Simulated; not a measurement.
## Charge state 0 of Se_C in MgAl2C2 (P-3m1)

Aim: the structure, spin and electronic states of Se_C in MgAl2C2 (P-3m1) with charge 0. The model is a cell of 90 host atoms with 1 C taken out and 1 Se put in.

Method: plane-wave PAW DFT, PBEsol; relaxation and single points of a defect supercell.

## Step 1: Set-up

The cell holds 90 atoms: 18 Mg, 36 Al, 35 C and 1 Se. Its edges and angles: a = 10.127 Å, b = 10.127 Å, c = 11.549 Å, α = 90.0°, β = 90.0°, γ = 120.0°. It derives from MgAl2C2 (space group P-3m1). Nearest the centre at fractional (0.556, 0.444, 0.365): Se45 at 0.00 Å, Al33 at 2.00 Å, Al73 at 2.00 Å, Al43 at 2.00 Å, Al42 at 2.20 Å, Mg76 at 2.49 Å, Mg46 at 2.49 Å, Mg86 at 2.49 Å.

The host's dielectric constants go in as inputs: (7.69, 7.69, 8.95) for the electrons alone, (16.28, 16.28, 31.77) with the ions, computed on the host (DFPT, PBEsol).

The cell's shortest repeat is 10.1 Å.

## Step 2: Geometry, PBEsol

Random displacements of about 0.08 Å break the site symmetry at the start, so that the relaxation can reach a distorted minimum if there is one. Forces are taken at one point at (¼, ¼, ¼).

File q0.relax/input.yaml:

```yaml
crystal:
  lattice:
    - [10.1268094, 0.0, 0.0]
    - [-5.0634047, 8.7700742, 0.0]
    - [0.0, 0.0, 11.54914966]
  atoms:
    - { symbol: Mg, position: [0.0, 0.0, 0.0] }
    - { symbol: Al, position: [0.22222222, 0.11111111, 0.17500095] }
    - { symbol: Al, position: [0.11111111, 0.22222222, 0.32499905] }
    - { symbol: C, position: [0.11111111, 0.22222222, 0.13465959] }
    - { symbol: C, position: [0.22222222, 0.11111111, 0.36534041] }
    - { symbol: Mg, position: [0.0, 0.0, 0.5] }
    - { symbol: Al, position: [0.22222222, 0.11111111, 0.67500095] }
    - { symbol: Al, position: [0.11111111, 0.22222222, 0.82499905] }
    - { symbol: C, position: [0.11111111, 0.22222222, 0.63465959] }
    - { symbol: C, position: [0.22222222, 0.11111111, 0.86534041] }
    - { symbol: Mg, position: [0.0, 0.33333333, 0.0] }
    - { symbol: Al, position: [0.22222222, 0.44444444, 0.17500095] }
    - { symbol: Al, position: [0.11111111, 0.55555556, 0.32499905] }
    - { symbol: C, position: [0.11111111, 0.55555556, 0.13465959] }
    - { symbol: C, position: [0.22222222, 0.44444444, 0.36534041] }
    - { symbol: Mg, position: [0.0, 0.33333333, 0.5] }
    - { symbol: Al, position: [0.22222222, 0.44444444, 0.67500095] }
    - { symbol: Al, position: [0.11111111, 0.55555556, 0.82499905] }
    - { symbol: C, position: [0.11111111, 0.55555556, 0.63465959] }
    - { symbol: C, position: [0.22222222, 0.44444444, 0.86534041] }
    - { symbol: Mg, position: [0.0, 0.66666667, 0.0] }
    - { symbol: Al, position: [0.22222222, 0.77777778, 0.17500095] }
    - { symbol: Al, position: [0.11111111, 0.88888889, 0.32499905] }
    - { symbol: C, position: [0.11111111, 0.88888889, 0.13465959] }
    - { symbol: C, position: [0.22222222, 0.77777778, 0.36534041] }
    - { symbol: Mg, position: [0.0, 0.66666667, 0.5] }
    - { symbol: Al, position: [0.22222222, 0.77777778, 0.67500095] }
    - { symbol: Al, position: [0.11111111, 0.88888889, 0.82499905] }
    - { symbol: C, position: [0.11111111, 0.88888889, 0.63465959] }
    - { symbol: C, position: [0.22222222, 0.77777778, 0.86534041] }
    - { symbol: Mg, position: [0.33333333, 0.0, 0.0] }
    - { symbol: Al, position: [0.55555556, 0.11111111, 0.17500095] }
    - { symbol: Al, position: [0.44444444, 0.22222222, 0.32499905] }
    - { symbol: C, position: [0.44444444, 0.22222222, 0.13465959] }
    - { symbol: C, position: [0.55555556, 0.11111111, 0.36534041] }
    - { symbol: Mg, position: [0.33333333, 0.0, 0.5] }
    - { symbol: Al, position: [0.55555556, 0.11111111, 0.67500095] }
    - { symbol: Al, position: [0.44444444, 0.22222222, 0.82499905] }
    - { symbol: C, position: [0.44444444, 0.22222222, 0.63465959] }
    - { symbol: C, position: [0.55555556, 0.11111111, 0.86534041] }
    - { symbol: Mg, position: [0.33333333, 0.33333333, 0.0] }
    - { symbol: Al, position: [0.55555556, 0.44444444, 0.17500095] }
    - { symbol: Al, position: [0.44444444, 0.55555556, 0.32499905] }
    - { symbol: C, position: [0.44444444, 0.55555556, 0.13465959] }
    - { symbol: Se, position: [0.55555556, 0.44444444, 0.36534041] }
    - { symbol: Mg, position: [0.33333333, 0.33333333, 0.5] }
    - { symbol: Al, position: [0.55555556, 0.44444444, 0.67500095] }
    - { symbol: Al, position: [0.44444444, 0.55555556, 0.82499905] }
    - { symbol: C, position: [0.44444444, 0.55555556, 0.63465959] }
    - { symbol: C, position: [0.55555556, 0.44444444, 0.86534041] }
    - { symbol: Mg, position: [0.33333333, 0.66666667, 0.0] }
    - { symbol: Al, position: [0.55555556, 0.77777778, 0.17500095] }
    - { symbol: Al, position: [0.44444444, 0.88888889, 0.32499905] }
    - { symbol: C, position: [0.44444444, 0.88888889, 0.13465959] }
    - { symbol: C, position: [0.55555556, 0.77777778, 0.36534041] }
    - { symbol: Mg, position: [0.33333333, 0.66666667, 0.5] }
    - { symbol: Al, position: [0.55555556, 0.77777778, 0.67500095] }
    - { symbol: Al, position: [0.44444444, 0.88888889, 0.82499905] }
    - { symbol: C, position: [0.44444444, 0.88888889, 0.63465959] }
    - { symbol: C, position: [0.55555556, 0.77777778, 0.86534041] }
    - { symbol: Mg, position: [0.66666667, 0.0, 0.0] }
    - { symbol: Al, position: [0.88888889, 0.11111111, 0.17500095] }
    - { symbol: Al, position: [0.77777778, 0.22222222, 0.32499905] }
    - { symbol: C, position: [0.77777778, 0.22222222, 0.13465959] }
    - { symbol: C, position: [0.88888889, 0.11111111, 0.36534041] }
    - { symbol: Mg, position: [0.66666667, 0.0, 0.5] }
    - { symbol: Al, position: [0.88888889, 0.11111111, 0.67500095] }
    - { symbol: Al, position: [0.77777778, 0.22222222, 0.82499905] }
    - { symbol: C, position: [0.77777778, 0.22222222, 0.63465959] }
    - { symbol: C, position: [0.88888889, 0.11111111, 0.86534041] }
    - { symbol: Mg, position: [0.66666667, 0.33333333, 0.0] }
    - { symbol: Al, position: [0.88888889, 0.44444444, 0.17500095] }
    - { symbol: Al, position: [0.77777778, 0.55555556, 0.32499905] }
    - { symbol: C, position: [0.77777778, 0.55555556, 0.13465959] }
    - { symbol: C, position: [0.88888889, 0.44444444, 0.36534041] }
    - { symbol: Mg, position: [0.66666667, 0.33333333, 0.5] }
    - { symbol: Al, position: [0.88888889, 0.44444444, 0.67500095] }
    - { symbol: Al, position: [0.77777778, 0.55555556, 0.82499905] }
    - { symbol: C, position: [0.77777778, 0.55555556, 0.63465959] }
    - { symbol: C, position: [0.88888889, 0.44444444, 0.86534041] }
    - { symbol: Mg, position: [0.66666667, 0.66666667, 0.0] }
    - { symbol: Al, position: [0.88888889, 0.77777778, 0.17500095] }
    - { symbol: Al, position: [0.77777778, 0.88888889, 0.32499905] }
    - { symbol: C, position: [0.77777778, 0.88888889, 0.13465959] }
    - { symbol: C, position: [0.88888889, 0.77777778, 0.36534041] }
    - { symbol: Mg, position: [0.66666667, 0.66666667, 0.5] }
    - { symbol: Al, position: [0.88888889, 0.77777778, 0.67500095] }
    - { symbol: Al, position: [0.77777778, 0.88888889, 0.82499905] }
    - { symbol: C, position: [0.77777778, 0.88888889, 0.63465959] }
    - { symbol: C, position: [0.88888889, 0.77777778, 0.86534041] }
  host:
    repeats: [3, 3, 2]
    atoms:
      - { symbol: Mg, position: [0.0, 0.0, 0.0] }
      - { symbol: Al, position: [0.66666667, 0.33333333, 0.35000189] }
      - { symbol: Al, position: [0.33333333, 0.66666667, 0.64999811] }
      - { symbol: C, position: [0.33333333, 0.66666667, 0.26931918] }
      - { symbol: C, position: [0.66666667, 0.33333333, 0.73068082] }
basis:
  ecutwfc: 420
  xc_grid: 2
hamiltonian:
  xc: pbesol
kpoints:
  mp_grid: { grid: [1, 1, 1], shift: [0.25, 0.25, 0.25] }
scf:
  occupations: { method: fixed }
  max_iter: 60
output:
  forces: true
  charged_corrections:
    epsilon: [7.69, 7.69, 8.95]
    static_epsilon: [16.28, 16.28, 31.77]
    defect_position: [0.555556, 0.444444, 0.36496]
relax:
  f_tol: 0.02
  max_steps: 80
  random_displacement: { amplitude: 0.08, seed: 9560 }
checkpoint:
  write: "../q0.relax.run"
  compress: false
  write_wavefunctions: true
  write_every: 100000
```

Started as:

```sh
$ dft run input.yaml --threads 4 --pin off --max-ram 6594MiB --backend cpu --events-out ev --progress --plain --runs-dir out
```

Numbers of over 12 decimals in the logs are rounded to 6 here.

Output:

```text
[... repeated set-up lines and file paths are left out, and long positions are rounded to six places ...]
Engine: dft, aarch64-unknown-linux-gnu
Pseudopotentials: kind: paw
Pseudopotential: Mg, paw, valence charge 10, recommended cutoff 420 eV (normal), Mg.paw
Pseudopotential: Al, paw, valence charge 3, recommended cutoff 420 eV (normal), Al.paw
Pseudopotential: C, paw, valence charge 4, recommended cutoff 420 eV (normal), C.paw
Pseudopotential: Se, paw, valence charge 16, recommended cutoff 420 eV (normal), Se.paw
Functional definition: PBEsol
  exchange = pbesol_x
  correlation = pbesol_c
Crystal: 90 atoms, lattice volume = 1025.713 Å³
Basis set: ecut = 420 eV, 20007 PW (Γ), exchange–correlation on 144×144×160 points (8 copies of the dense FFT grid, shifted against one another)
Bands: 312, of which v1, the nominal top of the filled ones, is band 222 counted from 1 (221 counted from 0)
Symmetry: 1 space group operations
k-points: 1
Non-local potential: Mg, projectors of the file, l = 0: 3, l = 1: 2, l = 2: 1
Non-local potential: Al, projectors of the file, l = 0: 2, l = 1: 2, l = 2: 1
Non-local potential: C, projectors of the file, l = 0: 2, l = 1: 2, l = 2: 1
Non-local potential: Se, projectors of the file, l = 0: 2, l = 1: 2, l = 2: 3, l = 3: 1
PAW form: soft (Blöchl's): semilocal exchange-correlation on the pseudo side does not see the compensation charge
PAW frozen core: Mg, regenerated for the run's functional, and the local potential with it (the file was generated under x = pbe(κ = 0.804, μ = 0.219515), c = pbe(β = 0.066725))
PAW frozen core: Al, regenerated for the run's functional, and the local potential with it (the file was generated under x = pbe(κ = 0.804, μ = 0.219515), c = pbe(β = 0.066725))
PAW frozen core: C, regenerated for the run's functional, and the local potential with it (the file was generated under x = pbe(κ = 0.804, μ = 0.219515), c = pbe(β = 0.066725))
PAW frozen core: Se, regenerated for the run's functional, and the local potential with it (the file was generated under x = pbe(κ = 0.804, μ = 0.219515), c = pbe(β = 0.066725))
PAW one-centre angular grid: Mg, 110 points (default); XC on 64 Gauss nodes
PAW one-centre angular grid: Al, 110 points (default); XC on 64 Gauss nodes
PAW one-centre angular grid: C, 110 points (default); XC on 64 Gauss nodes
PAW one-centre angular grid: Se, 590 points (default); XC on 64 Gauss nodes
Initial density: superposition of atomic densities (neutral atoms: chi_scale 0, normalization atom), corrected by the library's trained network
Initial wavefunctions: pseudopotential atomic-orbital guess
Functional: x = pbesol(κ = 0.804, μ = 0.123457), c = pbesol(β = 0.046)
SCF iter   1: F=—  HF=-67356.259220 eV  |F-HF|=—  |Δ(HF+E_count)|=         —  Δρ=1.08e-2  dr2=2.36e0  ethr=1.77e-3  ⟨swp⟩=5.0  Hψ=953  notcnv=0  defer=88
preconditioner: auto → Resta (q_TF=auto, 2.373 Å⁻¹)  ε∞=4.7  [insulator: Δε(μ)=0.080 eV  Ē_g=10.253 eV  n_scr=224 (ndim 8)  ℏωp=19.7 eV  f_vac=0.000  ε∞_Penn≈4.7]
SCF iter   2: F=—  HF=-67355.738616 eV  |F-HF|=—  |Δ(HF+E_count)|=   5.21e-1  Δρ=3.47e-3  dr2=1.75e-1  ethr=5.31e-4  ⟨swp⟩=3.0  Hψ=452  notcnv=0  defer=87
SCF iter   3: F=—  HF=-67355.712426 eV  |F-HF|=—  |Δ(HF+E_count)|=   2.62e-2  Δρ=2.10e-3  dr2=7.69e-2  ethr=3.94e-5  ⟨swp⟩=2.0  Hψ=373  notcnv=0  defer=88
SCF iter   4: F=—  HF=-67355.704090 eV  |F-HF|=—  |Δ(HF+E_count)|=   8.34e-3  Δρ=1.07e-3  dr2=1.65e-2  ethr=1.73e-5  ⟨swp⟩=2.0  Hψ=335  notcnv=0  defer=88
SCF iter   5: F=—  HF=-67355.701980 eV  |F-HF|=—  |Δ(HF+E_count)|=   2.11e-3  Δρ=2.91e-4  dr2=1.36e-3  ethr=3.71e-6  ⟨swp⟩=2.0  Hψ=228  notcnv=0  defer=88
SCF iter   6: F=—  HF=-67355.701409 eV  |F-HF|=—  |Δ(HF+E_count)|=   5.71e-4  Δρ=8.28e-5  dr2=1.00e-4  ethr=3.07e-7  ⟨swp⟩=2.0  Hψ=410  notcnv=0  defer=86
SCF iter   7: F=—  HF=-67355.701412 eV  |F-HF|=—  |Δ(HF+E_count)|=   2.91e-6  Δρ=4.08e-5  dr2=3.17e-5  ethr=2.26e-8  ⟨swp⟩=2.0  Hψ=334  notcnv=0  defer=86
SCF iter   8: F=-67355.701408 eV  HF=-67355.701410 eV  |F-HF|=2.03e-6  |Δ(HF+E_count)|=   2.30e-6  Δρ=1.32e-5  dr2=3.35e-6  ethr=2.25e-9  ⟨swp⟩=4.0  Hψ=887  notcnv=0
SCF 1 converged in 8 iterations: F = -67355.701408 eV  dr2 = 3.35e-6
  greatest PAW one-centre occupation: 1.000 electrons in one spin orbital (limit 2), on the Mg atom at site 75 (counted from 0), in its partial waves of l = 0
relax step   1: F+E_penalty+E_count = -67355.70140794 eV  Δ(F+E_penalty+E_count) = +0.000e0 eV  max|allowed force component| = 1.193e1 eV/Å  Δτ_max = 0.0000 Å  (8 SCF iters, dr2 threshold 1.00e-5 eV, accepted)
[... the SCF cycles and remarks between the steps are left out from here to the last step ...]
relax step   2: F+E_penalty+E_count = -67362.61109445 eV  Δ(F+E_penalty+E_count) = -6.910e0 eV  max|allowed force component| = 3.387e0 eV/Å  Δτ_max = 0.1950 Å  (5 SCF iters, dr2 threshold 1.00e-4 eV, accepted)
relax step   3: F+E_penalty+E_count = -67365.09108439 eV  Δ(F+E_penalty+E_count) = -2.480e0 eV  max|allowed force component| = 3.537e-1 eV/Å  Δτ_max = 0.2000 Å  (6 SCF iters, dr2 threshold 1.00e-4 eV, accepted)
relax step   4: F+E_penalty+E_count = -67365.23118107 eV  Δ(F+E_penalty+E_count) = -1.401e-1 eV  max|allowed force component| = 2.400e-1 eV/Å  Δτ_max = 0.0716 Å  (6 SCF iters, dr2 threshold 7.82e-6 eV, accepted)
relax step   5: F+E_penalty+E_count = -67365.26823271 eV  Δ(F+E_penalty+E_count) = -3.705e-2 eV  max|allowed force component| = 5.558e-2 eV/Å  Δτ_max = 0.0182 Å  (5 SCF iters, dr2 threshold 3.60e-6 eV, accepted)
relax step   6: F+E_penalty+E_count = -67365.27047584 eV  Δ(F+E_penalty+E_count) = -2.243e-3 eV  max|allowed force component| = 3.574e-2 eV/Å  Δτ_max = 0.0054 Å  (6 SCF iters, accepted)
relax step   7: F+E_penalty+E_count = -67365.26830370 eV  Δ(F+E_penalty+E_count) = +2.172e-3 eV  max|allowed force component| = 6.752e-2 eV/Å  Δτ_max = 0.0143 Å  (6 SCF iters, rejected (line search))
SCF iter   1: F=—  HF=-67365.273022 eV  |F-HF|=—  |Δ(HF+E_count)|=         —  Δρ=5.00e-4  dr2=3.26e-3  ethr=7.26e-6  ⟨swp⟩=5.0  Hψ=534  notcnv=0  defer=88
SCF iter   2: F=—  HF=-67365.272204 eV  |F-HF|=—  |Δ(HF+E_count)|=   8.17e-4  Δρ=2.58e-4  dr2=8.15e-4  ethr=7.35e-7  ⟨swp⟩=1.0  Hψ=320  notcnv=0  defer=87
SCF iter   3: F=—  HF=-67365.271983 eV  |F-HF|=—  |Δ(HF+E_count)|=   2.22e-4  Δρ=5.85e-5  dr2=5.06e-5  ethr=1.84e-7  ⟨swp⟩=2.0  Hψ=426  notcnv=0  defer=86
SCF iter   4: F=—  HF=-67365.271231 eV  |F-HF|=—  |Δ(HF+E_count)|=   7.52e-4  Δρ=1.76e-5  dr2=2.99e-6  ethr=1.14e-8  ⟨swp⟩=2.0  Hψ=365  notcnv=0  defer=86
SCF iter   5: F=—  HF=-67365.271231 eV  |F-HF|=—  |Δ(HF+E_count)|=   3.23e-7  Δρ=3.83e-6  dr2=2.20e-7  ethr=6.74e-10  ⟨swp⟩=2.0  Hψ=371  notcnv=0  defer=86
SCF iter   6: F=-67365.271231 eV  HF=-67365.271231 eV  |F-HF|=2.02e-8  |Δ(HF+E_count)|=   2.36e-8  Δρ=1.29e-6  dr2=2.93e-8  ethr=2.25e-11  ⟨swp⟩=4.0  Hψ=783  notcnv=0
SCF 8 converged in 6 iterations: F = -67365.271231 eV  dr2 = 2.93e-8
relax step   8: F+E_penalty+E_count = -67365.27123104 eV  Δ(F+E_penalty+E_count) = -7.552e-4 eV  max|allowed force component| = 1.077e-2 eV/Å  Δτ_max = 0.0050 Å  (6 SCF iters, accepted)
NSCF: frozen V_eff on 1 k-points
the band table was solved once a step of the walk had ended and its energy, with any forces and stress, was formed, with the checks that follow a solve (1448 applications of the Hamiltonian). They found nothing against the state; [...]
SCF converged after 6 iterations
Free energy (F): -67365.271231 eV
Harris-Foulkes:  -67365.271231 eV  (|F-HF|=2.02e-8)
Internal energy: -67365.271231 eV  (E = F + TS)
E sigma→0 (E₀):  -67365.271231 eV
Fermi energy:    10.639063 eV
--- Per-component energies (eV) ---
  E_band       = -5234.859424
  E_kinetic    = 5547.759648
  E_local      = -35755.611686  (includes V_loc(G=0)·N_el)
  E_nonlocal   = 2435.147124
  E_hartree    = 13571.209374
  E_xc         = -3781.258745
  E_vxc        = -3989.905090  (∫ρ·V_xc dr)
  E_paw        = -26631.173981  (= ΣΔE_a)
  E_vpaw       = -614.667159  (= ΣTr[D̂ρ^β])
  E_aug_tail   = -0.000608  (compensation charges beyond the density's cutoff)
  E_ewald      = -22754.837853
  E_core_change = 3.495494  (= ΣΔE_core)
  E_smearing   = -0.000000  (= −TS)
  E_closure    = -0.000000  (closes the sum)
  Σ components = -67365.271231   (vs F -67365.271231, Δ=0.00e0)
--- Forces (eV/Å), atoms counted from 1 ---
  atom   1  Mg    -0.00068919     0.00040733    -0.00291083
  atom   2  Al    -0.00096994    -0.00073602    -0.00334021
  [... 30 atoms left out ...]
  atom  33  Al     0.00249921    -0.00573350     0.00496516
  atom  34  C      0.00101497     0.00085230    -0.00106304
  [... 7 atoms left out ...]
  atom  42  Al     0.00023898    -0.00074436     0.00948397
  atom  43  Al    -0.00623153     0.00412944     0.00242385
  [... 1 atom left out ...]
  atom  45  Se     0.00015835     0.00132379    -0.00881088
  atom  46  Mg    -0.00058931    -0.00225772     0.00319523
  [... 26 atoms left out ...]
  atom  73  Al     0.00630319     0.00518315     0.00342372
  atom  74  C      0.00061420    -0.00038600    -0.00199626
  [... 1 atom left out ...]
  atom  76  Mg     0.00508135    -0.00347144     0.00265237
  [... 9 atoms left out ...]
  atom  86  Mg     0.00204988     0.00096808     0.00410804
  [... 4 atoms left out ...]
  max |Σ_I F_I| component: 9.59e-6 eV/Å
--- Band table (eV) ---
  k-point 0: bands = ["-65.9726", "-65.9661", "-65.9606", "-65.9292", [... 304 left out ...] "16.0528", "16.1177", "16.1868", "16.2378"]
--- Relaxed structure (8 steps of the walk, 7 accepted, 0 SCFs on fresh bases) ---
  F+E_penalty+E_count = -67365.27123104 eV   max|allowed force component| = 1.077e-2 eV/Å
  atoms:
    - { symbol: Mg, position: [-0.001094, 0.000270, -0.004230] }
    - { symbol: Al, position: [0.217445, 0.107204, 0.168554] }
    [... 30 atoms left out ...]
    - { symbol: Al, position: [0.426717, 0.186591, 0.315800] }
    - { symbol: C, position: [0.443163, 0.218085, 0.136085] }
    [... 7 atoms left out ...]
    - { symbol: Al, position: [0.556138, 0.442350, 0.160371] }
    - { symbol: Al, position: [0.427738, 0.571797, 0.317106] }
    [... 1 atom left out ...]
    - { symbol: Se, position: [0.556383, 0.444549, 0.388589] }
    - { symbol: Mg, position: [0.303486, 0.318603, 0.505243] }
    [... 26 atoms left out ...]
    - { symbol: Al, position: [0.813960, 0.573439, 0.316443] }
    - { symbol: C, position: [0.780947, 0.555935, 0.136523] }
    [... 1 atom left out ...]
    - { symbol: Mg, position: [0.681364, 0.318121, 0.506081] }
    [... 9 atoms left out ...]
    - { symbol: Mg, position: [0.680845, 0.695619, 0.505697] }
    [... 4 atoms left out ...]
```

Run time: 1.7 min. Hardware: 4 threads of Arm Neoverse V2, shared host; peak memory 2 GiB; 6.4 min of CPU time.

Relaxation path:

| step | energy less that of the first step (eV) | largest force component (eV/Å) |
| --- | --- | --- |
| 1 | 0.0000 | 11.9341 |
| 2 | -6.9097 | 3.3871 |
| 3 | -9.3897 | 0.3537 |
| 4 | -9.5298 | 0.2400 |
| 5 | -9.5668 | 0.0556 |
| 6 | -9.5691 | 0.0357 |
| 7 | -9.5669 | 0.0675 |
| 8 | -9.5698 | 0.0108 |

Relaxation step 7 was tried and not accepted.

The atoms that moved most (Å, from the sites as typed, ahead of the random displacement, the mean shift of all atoms taken out):

| atom | dx | dy | dz | length |
| --- | --- | --- | --- | --- |
| Al73 | 0.272 | 0.164 | -0.091 | 0.330 |
| Al33 | -0.003 | -0.305 | -0.099 | 0.321 |
| Al43 | -0.256 | 0.150 | -0.084 | 0.308 |
| Se45 | 0.004 | 0.009 | 0.276 | 0.276 |
| Mg86 | -0.007 | 0.262 | 0.073 | 0.272 |
| Mg46 | -0.232 | -0.122 | 0.068 | 0.271 |
| Mg76 | 0.222 | -0.126 | 0.078 | 0.266 |
| Al42 | 0.012 | -0.011 | -0.162 | 0.162 |

The largest force component ends at 0.0108 eV/Å, within the tolerance of 0.02 eV/Å. The energy fell by 9.57 eV, counted from the randomly displaced start.

Neighbours of Se45 at the end:

| atom | distance (Å) |
| --- | --- |
| Al43 | 2.391 |
| Al73 | 2.408 |
| Al33 | 2.413 |
| Mg86 | 2.584 |
| Mg76 | 2.589 |
| Mg46 | 2.595 |
| Al42 | 2.636 |
| Al47 | 3.211 |

(Continued in part 2 of 2.)

[Logs are printed without paths, hosts, clocks, repeated set-up lines and the standing remarks that a program may print on its own settings, such as how far it seeks lower states.]

[Hosts, paths, dates, database ids (printed as entryN), source tags and the programs' standing remarks are cut or masked in the printed files.]

[A defect's name tells the site on which it was built; relaxed atoms can leave that site.]

[For some hosts the program warned that the k-mesh of the response run may be too coarse for force constants and the static dielectric constant; such warnings are not shown here.]
